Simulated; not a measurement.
## The vacancy V_Zn in ZnO (P6_3mc) at charge 0

How does the lattice of ZnO (P6_3mc) respond to V_Zn at charge 0, and which states lie at the filling edge? The model is a cell of 32 host atoms with 1 Zn taken out.

Method: plane-wave PAW DFT, r2SCAN; relaxation and single points of a defect supercell.

## 1. Starting point

The cell holds 31 atoms: 15 Zn and 16 O. Its edges and angles: a = 6.470 Å, b = 6.470 Å, c = 10.424 Å, α = 90.0°, β = 90.0°, γ = 120.0°. It derives from ZnO (space group P6_3mc). Nearest the centre at fractional (0.667, 0.333, 0.500): O3 at 1.97 Å, O26 at 1.97 Å, O19 at 1.97 Å, O23 at 1.98 Å, Zn5 at 3.21 Å, Zn28 at 3.21 Å, Zn21 at 3.21 Å, Zn1 at 3.21 Å.

As a file:

```xyz
31
Lattice="6.4698 0.0000 0.0000 -3.2349 5.6030 0.0000 0.0000 0.0000 10.4244" Properties=species:S:1:pos:R:3 pbc="T T T"
Zn    1.6174    0.9338    2.6083
Zn    0.0000    1.8677    0.0022
O     1.6174    0.9338    4.5862
O     0.0000    1.8677    1.9801
Zn    1.6174    0.9338    7.8205
Zn    0.0000    1.8677    5.2144
O     1.6174    0.9338    9.7984
O     0.0000    1.8677    7.1923
Zn    0.0000    3.7353    2.6083
Zn   -1.6174    4.6692    0.0022
O     0.0000    3.7353    4.5862
O    -1.6174    4.6692    1.9801
Zn    0.0000    3.7353    7.8205
Zn   -1.6174    4.6692    5.2144
O     0.0000    3.7353    9.7984
O    -1.6174    4.6692    7.1923
Zn    4.8523    0.9338    2.6083
Zn    3.2349    1.8677    0.0022
O     4.8523    0.9338    4.5862
O     3.2349    1.8677    1.9801
Zn    4.8523    0.9338    7.8205
O     4.8523    0.9338    9.7984
O     3.2349    1.8677    7.1923
Zn    3.2349    3.7353    2.6083
Zn    1.6174    4.6692    0.0022
O     3.2349    3.7353    4.5862
O     1.6174    4.6692    1.9801
Zn    3.2349    3.7353    7.8205
Zn    1.6174    4.6692    5.2144
O     3.2349    3.7353    9.7984
O     1.6174    4.6692    7.1923
```

The host's dielectric constants go in as inputs: (5.30, 5.30, 5.34) for the electrons alone, (10.07, 10.07, 10.93) with the ions, from a response run on this crystal (DFPT, PBEsol) at that run's own cell.

The cell's shortest repeat is 6.5 Å.

Spin is on, and the cell's moment is fixed at 2 μB.

## 2. Relaxing the atoms, r2SCAN

Each atom starts 0.05 Å or so off its site in a random direction: a symmetric start keeps its symmetry, and would miss off-centre moves and Jahn–Teller distortions. Forces are taken at one point at (¼, ¼, ¼). The moment is locked at 2 μB to get this spin state; other moments, where tried, are runs of their own.

Input file q0_M2.relax/input.yaml:

```yaml
crystal:
  lattice:
    - [3.23489549, 0.0, 0.0]
    - [-1.61744775, 2.80150168, 0.0]
    - [0.0, 0.0, 5.2122085]
  atoms:
    - { symbol: Zn, position: [0.66666667, 0.33333333, 0.50041752] }
    - { symbol: Zn, position: [0.33333333, 0.66666667, 0.00041752] }
    - { symbol: O, position: [0.66666667, 0.33333333, 0.87989248] }
    - { symbol: O, position: [0.33333333, 0.66666667, 0.37989248] }
  supercell: [2, 2, 2]
  defects: [{ vacancy: 21 }]
basis:
  ecutwfc: 500
  xc_grid: 2
hamiltonian:
  xc: r2scan
  pseudopotentials: { kind: paw, paw: { folder: soft_1 } }
kpoints:
  mp_grid: { grid: [1, 1, 1], shift: [0.25, 0.25, 0.25] }
magnetization:
  spin_polarized: true
  initial_magnetization: 2
  spin_locking: { lock_magnetization: hard }
scf:
  occupations: { method: fixed }
  max_iter: 60
output:
  forces: true
  charged_corrections: { epsilon: [5.3, 5.3, 5.34], static_epsilon: [10.07, 10.07, 10.93] }
relax:
  f_tol: 0.02
  max_steps: 80
  random_displacement: { amplitude: 0.05, seed: 9300 }
checkpoint:
  write: "../q0_M2.relax.run"
  compress: false
  write_wavefunctions: true
  write_every: 100000
```

Launch:

```console
> dft run input.yaml --threads 4 --pin off --max-ram 7536MiB --backend cpu --events-out ev --progress --plain --runs-dir out
```

Numbers of over 12 decimals in the logs are rounded to 6 here.

The log of the run:

```text
[... repeated set-up lines and file paths are left out, and long positions are rounded to six places ...]
Warning: This run holds its total moment fixed (magnetization.spin_locking.lock_magnetization: hard) and mixes its density by anderson or broyden (scf.mixing.algorithm, typed or taken by auto). [...]
Engine: dft, x86_64-unknown-linux-gnu
Pseudopotentials: kind: paw
Pseudopotential: Zn, paw, valence charge 12, recommended cutoff 500 eV (meta_gga), soft_1/Zn.paw
Pseudopotential: O, paw, valence charge 6, recommended cutoff 500 eV (meta_gga), soft_1/O.paw
Functional definition: r2SCAN
  parameter k0 = 0.174
  parameter k1 = 0.065
  parameter a1 = 4.9479
  exchange = r2scan_x(k0 = k0, k1 = k1, a1 = a1)
  correlation = r2scan_c
Crystal: 31 atoms, lattice volume = 377.888 Å³
Basis set: ecut = 500 eV, 9573 PW (Γ), exchange–correlation on 96×96×160 points (8 copies of the dense FFT grid, shifted against one another)
Bands: 170, of which v1, the nominal top of the filled ones, is band 138 counted from 1 (137 counted from 0)
Symmetry: 1 space group operations
k-points: 1
Non-local potential: Zn, projectors of the file, l = 0: 2, l = 1: 2, l = 2: 3, l = 3: 1
Non-local potential: O, projectors of the file, l = 0: 2, l = 1: 2, l = 2: 1
PAW form: soft (Blöchl's): semilocal exchange-correlation on the pseudo side does not see the compensation charge
PAW frozen core: Zn, regenerated for the run's functional (the file was generated under x = pbe(κ = 0.804, μ = 0.219515), c = pbe(β = 0.066725))
PAW frozen core: O, regenerated for the run's functional (the file was generated under x = pbe(κ = 0.804, μ = 0.219515), c = pbe(β = 0.066725))
PAW one-centre angular grid: Zn, 590 points (default); XC on 160 Gauss nodes
PAW one-centre angular grid: O, 302 points (default); XC on 160 Gauss nodes
Initial density: superposition of atomic densities (chi_scale 0.1, normalization cell, long waves kept (reshape's long-wave potential 0.61 eV rms))
Starting moments: Σ|m| = 2 μB on 31 of 31 sites
Initial wavefunctions: pseudopotential atomic-orbital guess
Functional: x = r2scan, c = r2scan; τ floored in thin density (d = 2e-4 eV/Å³)
SCF iter   1: F=—  HF=-58996.304566 eV  |F-HF|=—  |Δ(HF+E_count)|=         —  Δρ=7.41e-2 (↑5.73e-2 ↓7.41e-2)  dr2=3.64e1  dr2_τ=2.20e-1  dr2_m=1.11e0  M=2.000 μB ∫|m|=2.163 μB  β_m=1.20  ethr=3.10e-3  ⟨swp⟩=5.0  Hψ=1248  notcnv=0  defer=56
preconditioner: auto → Resta (q_TF=auto, 2.589 Å⁻¹)  ε∞=5.7  [insulator: Δε(μ)=0.450 eV  Ē_g=14.673 eV  n_scr=110 (ndim 8)  ℏωp=31.7 eV  f_vac=0.018  ε∞_Penn≈5.7]
spin=Collinear: Resta preconditioning applied to the charge; magnetization (m = ρ↑ − ρ↓) channel mixes plain (no charge-response kernel on spin).
SCF iter   2: F=—  HF=-58989.001760 eV  |F-HF|=—  |Δ(HF+E_count)|=    7.30e0  Δρ=3.43e-2 (↑3.43e-2 ↓3.21e-2)  dr2=1.13e1  dr2_τ=4.77e-2  dr2_m=1.49e-2  M=2.000 μB ∫|m|=2.349 μB  β_m=1.20  ethr=3.10e-3  ⟨swp⟩=2.0  Hψ=634  notcnv=0  defer=58  κ⁻¹=1.0e0(r=1)
SCF iter   3: F=—  HF=-58987.966852 eV  |F-HF|=—  |Δ(HF+E_count)|=    1.03e0  Δρ=2.32e-2 (↑1.04e-2 ↓2.32e-2)  dr2=3.65e0  dr2_τ=5.51e-2  dr2_m=3.56e-1  M=2.000 μB ∫|m|=2.434 μB  β_m=1.20  ethr=3.10e-3  ⟨swp⟩=2.0  Hψ=535  notcnv=0  defer=58  κ⁻¹=1.2e-1(r=2)
SCF iter   4: F=—  HF=-58987.903028 eV  |F-HF|=—  |Δ(HF+E_count)|=   6.38e-2  Δρ=1.65e-2 (↑9.39e-3 ↓1.65e-2)  dr2=2.58e0  dr2_τ=1.97e-2  dr2_m=1.07e-1  M=2.000 μB ∫|m|=2.415 μB  β_m=1.20  ethr=1.32e-3  ⟨swp⟩=2.0  Hψ=500  notcnv=0  defer=59  κ⁻¹=9.3e-3(r=3)
SCF iter   5: F=—  HF=-58987.796952 eV  |F-HF|=—  |Δ(HF+E_count)|=   1.06e-1  Δρ=1.39e-2 (↑5.60e-3 ↓1.39e-2)  dr2=1.09e0  dr2_τ=2.71e-2  dr2_m=1.64e-1  M=2.000 μB ∫|m|=2.420 μB  β_m=1.20  ethr=9.36e-4  ⟨swp⟩=2.5  Hψ=561  notcnv=0  defer=60  κ⁻¹=3.0e-3(r=4)
SCF iter   6: F=—  HF=-58987.849620 eV  |F-HF|=—  |Δ(HF+E_count)|=   5.27e-2  Δρ=7.86e-3 (↑3.77e-3 ↓7.86e-3)  dr2=4.38e-1  dr2_τ=6.51e-3  dr2_m=3.77e-2  M=2.000 μB ∫|m|=2.402 μB  β_m=1.20  ethr=3.94e-4  ⟨swp⟩=2.0  Hψ=597  notcnv=0  defer=60  κ⁻¹=2.8e-3(r=5)
SCF iter   7: F=—  HF=-58987.936359 eV  |F-HF|=—  |Δ(HF+E_count)|=   8.67e-2  Δρ=4.65e-3 (↑2.65e-3 ↓4.65e-3)  dr2=1.36e-1  dr2_τ=2.11e-3  dr2_m=1.43e-2  M=2.000 μB ∫|m|=2.411 μB  β_m=1.20  ethr=1.59e-4  ⟨swp⟩=2.0  Hψ=592  notcnv=0  defer=60  κ⁻¹=8.5e-4(r=6)
SCF iter   8: F=—  HF=-58987.949571 eV  |F-HF|=—  |Δ(HF+E_count)|=   1.32e-2  Δρ=3.06e-3 (↑1.97e-3 ↓3.06e-3)  dr2=6.48e-2  dr2_τ=7.85e-4  dr2_m=4.24e-3  M=2.000 μB ∫|m|=2.413 μB  β_m=1.20  ethr=4.93e-5  ⟨swp⟩=2.0  Hψ=421  notcnv=0  defer=60  κ⁻¹=3.1e-4(r=7)
SCF iter   9: F=—  HF=-58987.956146 eV  |F-HF|=—  |Δ(HF+E_count)|=   6.57e-3  Δρ=1.11e-3 (↑7.78e-4 ↓1.11e-3)  dr2=8.42e-3  dr2_τ=1.48e-4  dr2_m=5.99e-4  M=2.000 μB ∫|m|=2.413 μB  β_m=1.20  ethr=2.35e-5  ⟨swp⟩=2.0  Hψ=420  notcnv=0  defer=60  κ⁻¹=8.3e-5(r=8)
SCF iter  10: F=—  HF=-58987.955314 eV  |F-HF|=—  |Δ(HF+E_count)|=   8.32e-4  Δρ=6.68e-4 (↑4.41e-4 ↓6.68e-4)  dr2=3.08e-3  dr2_τ=3.91e-5  dr2_m=1.75e-4  M=2.000 μB ∫|m|=2.414 μB  β_m=1.20  ethr=3.05e-6  ⟨swp⟩=2.0  Hψ=579  notcnv=0  defer=60  κ⁻¹=1.1e-4(r=8)
SCF iter  11: F=—  HF=-58987.954698 eV  |F-HF|=—  |Δ(HF+E_count)|=   6.16e-4  Δρ=5.75e-4 (↑2.64e-4 ↓5.75e-4)  dr2=1.99e-3  dr2_τ=2.61e-5  dr2_m=2.08e-4  M=2.000 μB ∫|m|=2.413 μB  β_m=1.20  ethr=1.12e-6  ⟨swp⟩=2.0  Hψ=504  notcnv=0  defer=60  κ⁻¹=4.1e-5(r=8)
SCF iter  12: F=—  HF=-58987.955099 eV  |F-HF|=—  |Δ(HF+E_count)|=   4.01e-4  Δρ=3.29e-4 (↑2.28e-4 ↓3.29e-4)  dr2=6.71e-4  dr2_τ=6.81e-6  dr2_m=4.10e-5  M=2.000 μB ∫|m|=2.413 μB  β_m=1.20  ethr=7.20e-7  ⟨swp⟩=1.0  Hψ=292  notcnv=0  defer=60  κ⁻¹=6.2e-6(r=8)
SCF iter  13: F=—  HF=-58987.955905 eV  |F-HF|=—  |Δ(HF+E_count)|=   8.06e-4  Δρ=1.40e-4 (↑1.21e-4 ↓1.40e-4)  dr2=1.40e-4  dr2_τ=1.37e-6  dr2_m=4.41e-6  M=2.000 μB ∫|m|=2.413 μB  β_m=1.20  ethr=2.43e-7  ⟨swp⟩=2.0  Hψ=487  notcnv=0  defer=60  κ⁻¹=2.8e-5(r=8)
SCF iter  14: F=—  HF=-58987.956131 eV  |F-HF|=—  |Δ(HF+E_count)|=   2.26e-4  Δρ=7.65e-5 (↑4.12e-5 ↓7.65e-5)  dr2=4.48e-5  dr2_τ=5.95e-7  dr2_m=3.15e-6  M=2.000 μB ∫|m|=2.413 μB  β_m=1.20  ethr=5.08e-8  ⟨swp⟩=2.0  Hψ=547  notcnv=0  defer=60  κ⁻¹=9.4e-6(r=8)
SCF iter  15: F=—  HF=-58987.956133 eV  |F-HF|=—  |Δ(HF+E_count)|=   2.12e-6  Δρ=4.71e-5 (↑3.49e-5 ↓4.71e-5)  dr2=2.32e-5  dr2_τ=2.37e-7  dr2_m=7.45e-7  M=2.000 μB ∫|m|=2.413 μB  β_m=1.20  ethr=1.62e-8  ⟨swp⟩=2.0  Hψ=538  notcnv=0  defer=60  κ⁻¹=8.3e-5(r=8)
SCF iter  16: F=—  HF=-58987.956130 eV  |F-HF|=—  |Δ(HF+E_count)|=   2.78e-6  Δρ=3.77e-5 (↑2.15e-5 ↓3.77e-5)  dr2=9.30e-6  dr2_τ=1.84e-7  dr2_m=8.60e-7  M=2.000 μB ∫|m|=2.413 μB  β_m=1.20  ethr=3.62e-9  ⟨swp⟩=2.0  Hψ=1151  notcnv=0  κ⁻¹=1.6e-5(r=8)
[...]
SCF iter   3: F=—  HF=-58988.670929 eV  |F-HF|=—  |Δ(HF+E_count)|=   1.85e-8  Δρ=2.85e-6 (↑2.55e-6 ↓2.85e-6)  dr2=9.27e-8  dr2_τ=1.68e-9  dr2_m=6.29e-9  M=2.000 μB ∫|m|=2.379 μB  β_m=1.20  ethr=3.62e-11  ⟨swp⟩=2.5  Hψ=943  notcnv=0  κ⁻¹=3.2e-1(r=2)
SCF iter   4: F=-58988.670929 eV  HF=-58988.670929 eV  |F-HF|=8.73e-11  |Δ(HF+E_count)|=   2.10e-8  Δρ=2.56e-6 (↑1.70e-6 ↓2.56e-6)  dr2=7.22e-8  dr2_τ=7.24e-10  dr2_m=3.15e-9  M=2.000 μB ∫|m|=2.379 μB  ethr=3.36e-11  ⟨swp⟩=3.0  Hψ=888  notcnv=0
SCF 7 converged in 4 iterations: F = -58988.670929 eV  dr2 = 7.22e-8
relax step   7: F+E_penalty+E_count = -58988.67092896 eV  Δ(F+E_penalty+E_count) = -1.577e-7 eV  max|allowed force component| = 4.495e-3 eV/Å  Δτ_max = 0.0000 Å  (4 SCF iters, accepted)
NSCF: frozen V_eff on 1 k-points
the band table was solved once a step of the walk had ended and its energy, with any forces and stress, was formed, with the checks that follow a solve (1474 applications of the Hamiltonian). They found nothing against the state; [...]
iter 1 solved again at ethr=2.61e-11 eV; its pass at ethr=3.10e-3 eV (dr2=7.21e-8 eV) is discarded
SCF iter   1: F=—  HF=-58988.670929 eV  |F-HF|=—  |Δ(HF+E_count)|=         —  Δρ=2.56e-6 (↑1.70e-6 ↓2.56e-6)  dr2=7.21e-8  dr2_τ=7.24e-10  dr2_m=3.15e-9  M=2.000 μB ∫|m|=2.379 μB  β_m=1.20  ethr=2.61e-11  ⟨swp⟩=1.0  Hψ=948  notcnv=0
SCF iter   2: F=-58988.670929 eV  HF=-58988.670929 eV  |F-HF|=8.77e-9  |Δ(HF+E_count)|=   7.66e-9  Δρ=1.36e-6 (↑1.36e-6 ↓1.35e-6)  dr2=3.71e-8  dr2_τ=2.20e-10  dr2_m=1.30e-10  M=2.000 μB ∫|m|=2.379 μB  ethr=2.61e-11  ⟨swp⟩=3.0  Hψ=854  notcnv=0
SCF 8 converged in 2 iterations: F = -58988.670929 eV  dr2 = 3.71e-8
NSCF: frozen V_eff on 1 k-points
the band table was solved once a step of the walk had ended and its energy, with any forces and stress, was formed, with the checks that follow a solve (1125 applications of the Hamiltonian). They found nothing against the state; [...]
SCF converged after 2 iterations
Stability not checked: this state was not tested for a lower state beside it, because the mixer in use, unlike msr1, does not test its closes by its own steps (another_mixer; see scf.mixing.algorithm and scf.lower_state_search)
Magnetization: 2.0000 μB (139.0000 up, 137.0000 down)
Absolute magnetization: 2.3882 μB (∫|ρ↑−ρ↓|, with the PAW one-centre terms)
Spin contamination: 0.0174 ħ² per cell (⟨S²⟩ above its minimum at these occupations)
Per-site moments (μB) at R_I (Å): [(0.020680, 0.796417), (0.0052908, 0.810498), (0.349082, 0.790897), [... 28 left out ...]
Free energy (F): -58988.670929 eV
Harris-Foulkes:  -58988.670929 eV  (|F-HF|=8.77e-9)
Internal energy: -58988.670929 eV  (E = F + TS)
E sigma→0 (E₀):  -58988.670929 eV
Fermi energy:    5.850090 (↑ 5.718041, ↓ 5.850090) eV
--- Per-component energies (eV) ---
  E_band       = 154.154254
  E_kinetic    = 4881.244098
  E_local      = -35206.622270  (includes V_loc(G=0)·N_el)
  E_nonlocal   = 13298.441999
  E_hartree    = 13364.880165
  E_xc         = -2169.878403
  E_vxc        = -2384.869264  (∫ρ·V_xc dr)
  E_paw        = -31407.023930  (= ΣΔE_a)
  E_vpaw       = -7305.891668  (= ΣTr[D̂ρ^β])
  E_aug_tail   = 0.005076  (compensation charges beyond the density's cutoff)
  E_vtau       = 142.086716  (kinetic-family band-sum trace: ∫τ·v_τ [+ j·A + Jᵃ·Aᵃ] dr)
  E_ewald      = -21746.467353
  E_core_change = -3.250311  (= ΣΔE_core)
  E_smearing   = -0.000000  (= −TS)
  E_closure    = -0.000000  (closes the sum)
  Σ components = -58988.670929   (vs F -58988.670929, Δ=0.00e0)
--- Forces (eV/Å), atoms counted from 1 ---
  atom   1  Zn    -0.00027536    -0.00168668    -0.00049980
  atom   2  Zn    -0.00076818     0.00110650    -0.00299355
  atom   3  O     -0.00036801    -0.00146194    -0.00009716
  atom   4  O      0.00178069    -0.00107203     0.00164448
  atom   5  Zn    -0.00046974    -0.00234337     0.00071750
  atom   6  Zn    -0.00050161    -0.00352837     0.00218862
  atom   7  O     -0.00136573    -0.00128860    -0.00081010
  atom   8  O      0.00104901     0.00009372     0.00005068
  atom   9  Zn     0.00091479    -0.00077115     0.00077840
  atom  10  Zn    -0.00033398    -0.00024783    -0.00090871
  atom  11  O     -0.00054786     0.00153234    -0.00003524
  atom  12  O     -0.00015166     0.00307555     0.00180909
  atom  13  Zn    -0.00031731    -0.00027376    -0.00136082
  atom  14  Zn     0.00024237     0.00258928     0.00115691
  atom  15  O      0.00080394    -0.00030506     0.00065379
  atom  16  O     -0.00032028     0.00116887     0.00018218
  atom  17  Zn    -0.00186629    -0.00027495    -0.00149811
  atom  18  Zn    -0.00045746    -0.00017926    -0.00033750
  atom  19  O     -0.00137443    -0.00253972     0.00177893
  atom  20  O      0.00021165    -0.00127073     0.00481888
  atom  21  Zn    -0.00229608     0.00011025     0.00090756
  atom  22  O      0.00150095    -0.00060762     0.00238252
  atom  23  O      0.00074320    -0.00031464    -0.00007861
  atom  24  Zn    -0.00028996    -0.00125201     0.00064093
  atom  25  Zn    -0.00113400     0.00091403    -0.00252212
  atom  26  O     -0.00008348     0.00111683    -0.00027882
  atom  27  O     -0.00050523     0.00117242     0.00175642
  atom  28  Zn     0.00146104    -0.00157776     0.00063895
  atom  29  Zn     0.00392701     0.00448471     0.00323615
  atom  30  O      0.00153036     0.00203605    -0.00050018
  atom  31  O     -0.00169572     0.00091424    -0.00312219
  max |Σ_I F_I| component: 1.03e-2 eV/Å
--- Band table (eV) ---
  k-point 0 ↑: bands = ["-12.8949", "-12.6748", "-12.5930", "-12.5196", [... 162 left out ...] "16.2048", "16.3081", "16.6179", "16.9439"]
  k-point 0 ↓: bands = ["-12.6343", "-12.4956", "-12.4321", "-12.3926", [... 162 left out ...] "16.2727", "16.3524", "16.6757", "16.9848"]
--- Relaxed structure (7 steps of the walk, 7 accepted, 0 SCFs on fresh bases) ---
  F+E_penalty+E_count = -58988.67092896 eV   max|allowed force component| = 4.495e-3 eV/Å
  atoms:
    - { symbol: Zn, position: [0.336493, 0.165855, 0.252642] }
    - { symbol: Zn, position: [0.166058, 0.336129, -0.001119] }
    - { symbol: O, position: [0.302913, 0.153365, 0.436952] }
    - { symbol: O, position: [0.168163, 0.332117, 0.188751] }
    - { symbol: Zn, position: [0.340640, 0.169139, 0.745925] }
    - { symbol: Zn, position: [0.171023, 0.340040, 0.501930] }
    - { symbol: O, position: [0.332333, 0.168954, 0.939082] }
    - { symbol: O, position: [0.171012, 0.336184, 0.691368] }
    - { symbol: Zn, position: [0.335550, 0.665377, 0.248311] }
    - { symbol: Zn, position: [0.165696, 0.837449, -7.427096046255495e-5] }
    - { symbol: O, position: [0.334698, 0.669033, 0.439806] }
    - { symbol: O, position: [0.166492, 0.830808, 0.189922] }
    - { symbol: Zn, position: [0.337465, 0.668663, 0.751189] }
    - { symbol: Zn, position: [0.166564, 0.832498, 0.500719] }
    - { symbol: O, position: [0.333554, 0.669936, 0.941123] }
    - { symbol: O, position: [0.170026, 0.834675, 0.691134] }
    - { symbol: Zn, position: [0.835248, 0.165646, 0.251235] }
    - { symbol: Zn, position: [0.665162, 0.336206, -0.002257] }
    - { symbol: O, position: [0.849901, 0.153695, 0.437190] }
    - { symbol: O, position: [0.667248, 0.329372, 0.188906] }
    - { symbol: Zn, position: [0.836893, 0.169292, 0.746731] }
    - { symbol: O, position: [0.833211, 0.168732, 0.939153] }
    - { symbol: O, position: [0.671987, 0.336144, 0.703087] }
    - { symbol: Zn, position: [0.832722, 0.659475, 0.253317] }
    - { symbol: Zn, position: [0.666733, 0.836882, -0.000277] }
    - { symbol: O, position: [0.842515, 0.687509, 0.438045] }
    - { symbol: O, position: [0.669475, 0.831478, 0.189668] }
    - { symbol: Zn, position: [0.836550, 0.666359, 0.747836] }
    - { symbol: Zn, position: [0.664918, 0.831379, 0.501520] }
    - { symbol: O, position: [0.833376, 0.670152, 0.939856] }
    - { symbol: O, position: [0.669614, 0.835225, 0.691047] }
```

Run time: 77 s. Hardware: 4 threads of AMD EPYC 7B13 (Zen 3), shared host; peak memory 1.4 GiB; 5 min of CPU time.

Relaxation path:

```csv
step,energy less that of the first step (eV),largest force component (eV/Å)
1,0.0000,1.1231
2,-0.4509,0.7181
3,-0.7041,0.1196
4,-0.7100,0.0710
5,-0.7114,0.0654
6,-0.7148,0.0045
7,-0.7148,0.0045
```

The atoms that moved most (Å, from the sites as typed, ahead of the random displacement, the mean shift of all atoms taken out):

```csv
atom,dx,dy,dz,length
O3,-0.160,-0.078,-0.031,0.181
O19,0.143,-0.076,-0.029,0.165
O23,0.019,0.012,0.137,0.139
O26,-0.014,0.113,-0.020,0.116
Zn5,0.033,0.010,-0.045,0.057
Zn24,0.013,-0.044,0.032,0.056
Zn21,0.008,0.011,-0.036,0.039
Zn18,-0.025,0.012,-0.026,0.038
```

Final coordinates:

```xyz
31
Lattice="6.4698 0.0000 0.0000 -3.2349 5.6030 0.0000 0.0000 0.0000 10.4244" Properties=species:S:1:pos:R:3 pbc="T T T"
Zn    1.6405    0.9293    2.6336
Zn   -0.0130    1.8833   -0.0117
O     1.4637    0.8593    4.5550
O     0.0136    1.8609    1.9676
Zn    1.6567    0.9477    7.7758
Zn    0.0065    1.9052    5.2323
O     1.6036    0.9466    9.7894
O     0.0189    1.8836    7.2071
Zn    0.0185    3.7281    2.5885
Zn   -1.6370    4.6922   -0.0008
O     0.0012    3.7486    4.5847
O    -1.6104    4.6550    1.9798
Zn    0.0203    3.7465    7.8307
Zn   -1.6154    4.6645    5.2197
O    -0.0091    3.7537    9.8107
O    -1.6001    4.6767    7.2047
Zn    4.8680    0.9281    2.6190
Zn    3.2159    1.8838   -0.0235
O     5.0015    0.8612    4.5574
O     3.2515    1.8455    1.9692
Zn    4.8669    0.9485    7.7842
O     4.8449    0.9454    9.7901
O     3.2602    1.8834    7.3293
Zn    3.2542    3.6950    2.6407
Zn    1.6064    4.6891   -0.0029
O     3.2269    3.8521    4.5664
O     1.6416    4.6588    1.9772
Zn    3.2567    3.7336    7.7957
Zn    1.6125    4.6582    5.2281
O     3.2239    3.7549    9.7974
O     1.6304    4.6798    7.2038
```

The largest force component ends at 0.0045 eV/Å, within the tolerance of 0.02 eV/Å. The energy fell by 0.71 eV, counted from the randomly displaced start.

Neighbours of the ideal centre at the end:

```csv
atom,distance (Å)
O26,2.088
O23,2.115
O19,2.137
O3,2.142
Zn5,3.146
Zn24,3.157
Zn1,3.175
Zn21,3.180
Zn28,3.185
Zn17,3.207
Zn29,3.228
Zn6,3.229
Zn14,3.232
```

[end of part 1 of 2]

[Logs are printed without paths, hosts, clocks, repeated set-up lines and the standing remarks that a program may print on its own settings, such as how far it seeks lower states.]

[Hosts, paths, dates, database ids (printed as entryN), source tags and the programs' standing remarks are cut or masked in the printed files.]

[A defect's name tells the site on which it was built; relaxed atoms can leave that site.]

[For some hosts the program warned that the k-mesh of the response run may be too coarse for force constants and the static dielectric constant; such warnings are not shown here.]
